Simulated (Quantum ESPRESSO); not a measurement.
# Reciprocal-lattice vectors, real-space grid and wave-function memory for a plane-wave calculation of LiVS₂

Before a plane-wave calculation is started, it is useful to know how large its arrays will be and whether the wave functions will fit in memory. For LiVS₂ in its four-atom cell, space group P-3m1, the cell and the cutoffs settle most of this. The first attempt below contains an error, which is found and corrected further on.

## Counting vectors in a sphere

A plane wave with wave vector G has kinetic energy ħ²G²/2m₀. All vectors with energy up to E therefore lie in a sphere of radius

G = √[E/(ħ²/2m₀)]

Each reciprocal-lattice vector owns a volume (2π)³/V, where V is the volume of the cell. Dividing the sphere, 4πG³/3, by this volume gives

N = VG³/6π²

The approximation is to replace a count of discrete points by a volume.

The density contains products of a wave function with the conjugate of another or of itself. Such products reach twice as far in G, which means four times the cutoff energy E_c. Ultrasoft potentials add augmentation charges that vary more sharply, so the density cutoff E_ρ is set higher still.

| quantity | symbol | value | unit | origin |
| --- | --- | --- | --- | --- |
| volume of the cell | V | 60.74 | Å³ | from the cell |
| length of cell vector 1 | ∣a_1∣ | 3.38 | Å | from the cell |
| length of cell vector 2 | ∣a_2∣ | 3.38 | Å | from the cell |
| length of cell vector 3 | ∣a_3∣ | 6.138 | Å | from the cell |
| cutoff of the wave functions | E_c | 544.2 | eV | setting of the run |
| cutoff of the density | E_ρ | 3810 | eV | setting of the run |
| potentials | set | GBRV 1.5 PBEsol | – | setting of the run |
| states at each k-point | N_b | 22 | – | computed [1] |
| irreducible k-points | N_k | 35 | – | computed [1] |
| spin channels | N_s | 1 | – | setting of the run |
| hardware | host | Arm Neoverse V2, 2 processes in 2 pools of k-points | – | computed [1] |

[1] Computed: Quantum ESPRESSO 7.5, DFT, PBEsol, plane waves with GBRV 1.5 PBEsol potentials, no spin-orbit coupling.

Constants: ħ^2/2m_0 = 3.81 eV Å².

The starting structure came from the Crystallography Open Database. The ratio of the cutoffs is

E_ρ/E_c = 3810 eV / 544.2 eV = 7.00

which is above the minimum of 4, as the augmentation charges require.

## First attempt

With the plane-wave cutoff of 544.2 eV, the number of vectors is

N_G = 60.74 Å³ × (544.2 eV / 3.81 eV Å²)^(3/2) / (6π²) = 1751

The grid follows from the radius of the density sphere:

G_ρ = √(3810 eV / 3.81 eV Å²) = 31.623 Å⁻¹

A reciprocal-lattice vector satisfies G·a_i = 2πm_i with integer m_i, so |m_i| cannot exceed G_ρ|a_i|/2π. Along the two equal in-plane vectors, and then along the third, the bounds are

m₁ = m₂ = 31.623 Å⁻¹ × 3.38 Å / 2π = 17.01

m₃ = 31.623 Å⁻¹ × 6.138 Å / 2π = 30.89

Indices from −m to +m need 2m + 1 points, with m rounded down. This gives 35, 35 and 61. Fast Fourier transforms prefer products of small primes, so each number is raised to the next one with no prime factor above 5:

n₁ × n₂ × n₃ = 36 × 36 × 64

The value 17.01 lies uncomfortably close to an integer, but nothing hangs on it: an index of 16 would need 33 points, and the next allowed number is again 36.

## The check that fails

The sphere should fill a predictable share of this grid. Before rounding, the box has about G_ρ|a_i|/π points along each direction, so the share is

f ≈ (π/6) × V/(|a₁||a₂||a₃|)

For an orthogonal cell this is π/6, about 0.52. The 120° angle of the present cell lowers it to about 0.45, and rounding the grid upwards lowers it somewhat further. The count of 1751, however, fills only about 0.02 of the grid.

The fault is in the count. It used the cutoff of the wave functions, while the grid was built for the density, which reaches further in reciprocal space. The correct count uses G_ρ:

N_G = 60.74 Å³ × (31.623 Å⁻¹)³ / (6π²) = 1.921×10⁶ / (6π²) = 32440

The share is now reasonable:

f = 32440 / (36 × 36 × 64) = 0.391

## Memory of the wave functions

The number of vectors varies as E^(3/2), so the smaller sphere of the wave functions holds

N_pw = 32440 / 7.00^(3/2) = 1750

to three figures. The first attempt had thus found the number of plane waves per k-point. A complex number in double precision takes 16 bytes. For 22 states, 35 k-points and one spin channel,

M_ψ = 16 × 1750 × 22 × 35 × 1 / 2²⁰ = 20.6 MiB

| step | symbol | value | unit |
| --- | --- | --- | --- |
| ratio of the cutoffs | E_ρ/E_c | 7.00 | – |
| radius of the density sphere | G_ρ | 31.623 | 1/Å |
| vectors in the density sphere | N_G | 32440 | – |
| plane waves per k-point | N_pw | 1750 | – |
| largest index along vector 1, before rounding down | m_1 | 17.01 | – |
| grid points along vector 1 | n_1 | 36 | – |
| largest index along vector 2, before rounding down | m_2 | 17.01 | – |
| grid points along vector 2 | n_2 | 36 | – |
| largest index along vector 3, before rounding down | m_3 | 30.89 | – |
| grid points along vector 3 | n_3 | 64 | – |
| share of the grid that the density sphere fills | f | 0.391 | – |
| wave functions at all k-points and spins | M_ψ | 20.6 | MiB |

## Against the program

| quantity | by hand | reference | unit | hand value less reference |
| --- | --- | --- | --- | --- |
| vectors of the density, against the program's count | 32440 | 32353 (a) | – | +87 (+0.3 %) |
| grid along vector 1, against the grid used | 36 | 36 (a) | – | 0 |
| grid along vector 2, against the grid used | 36 | 36 (a) | – | 0 |
| grid along vector 3, against the grid used | 64 | 64 (a) | – | 0 |
| wave functions, beside the peak memory of the run | 20.6 | 350 (a) | MiB | −329 (factor 0.059) |

(a) Full calculation, as in [1].

The references are the program's own counts and its peak memory for the same cell and cutoffs. The estimated number of density vectors is 87 too high, or 0.3 %. This is agreement: the surface of the sphere cuts through thousands of reciprocal cells, whose lattice points fall either inside or outside, so a count of discrete points scatters a little about the volume estimate. The grid is reproduced exactly. These agreements test the counting; they do not show that the cutoffs are high enough for a converged density.

The memory figures describe different things. The 20.6 MiB would hold every wave function at once, whereas the peak of 350 MiB covers the whole run, and the program may keep wave functions on disk. Grid arrays and the mixing history also contribute, but one complex array on the full grid takes only a little over 1 MiB, and one stored copy of the density in reciprocal space about 0.5 MiB. Hundreds of such arrays would be needed to fill the gap. Augmentation tables, work arrays and the fixed overhead of the program and its libraries are therefore likely to matter, though their division is conjecture.

For LiVS₂ the choice of cell matters more than the error of the count. On cooling, the vanadium atoms form trimers, which the four-atom cell cannot describe. A cell of three times the volume has three times as many plane waves and three times as many states. With a k-point mesh thinned threefold, the stored wave functions grow about threefold, and more if the lower symmetry leaves more irreducible k-points. A spin-polarised run would double them.

## A rule of thumb

At a wave-function cutoff near 540 eV, allow about 29 plane waves per k-point for each Å³ of cell, vacuum included, and scale with E_c^(3/2). At a density cutoff near 3800 eV, allow ten grid points per Å of cell edge, scale with √E_ρ, and round up to an allowed number. Raising E_ρ alone costs only grid work, while raising E_c makes every matrix operation dearer. The rule is least reliable for very small cells or low cutoffs, where few vectors are counted, and the wave-function memory it gives is no estimate of the peak memory of a small job.

Cost of the run (Quantum ESPRESSO, whole script, PBEsol, LiVS2, 4 atoms, k-mesh 8×8×4, cutoff 544.2 eV): 14 s of wall time on 2 MPI ranks of Arm Neoverse V2, shared host.
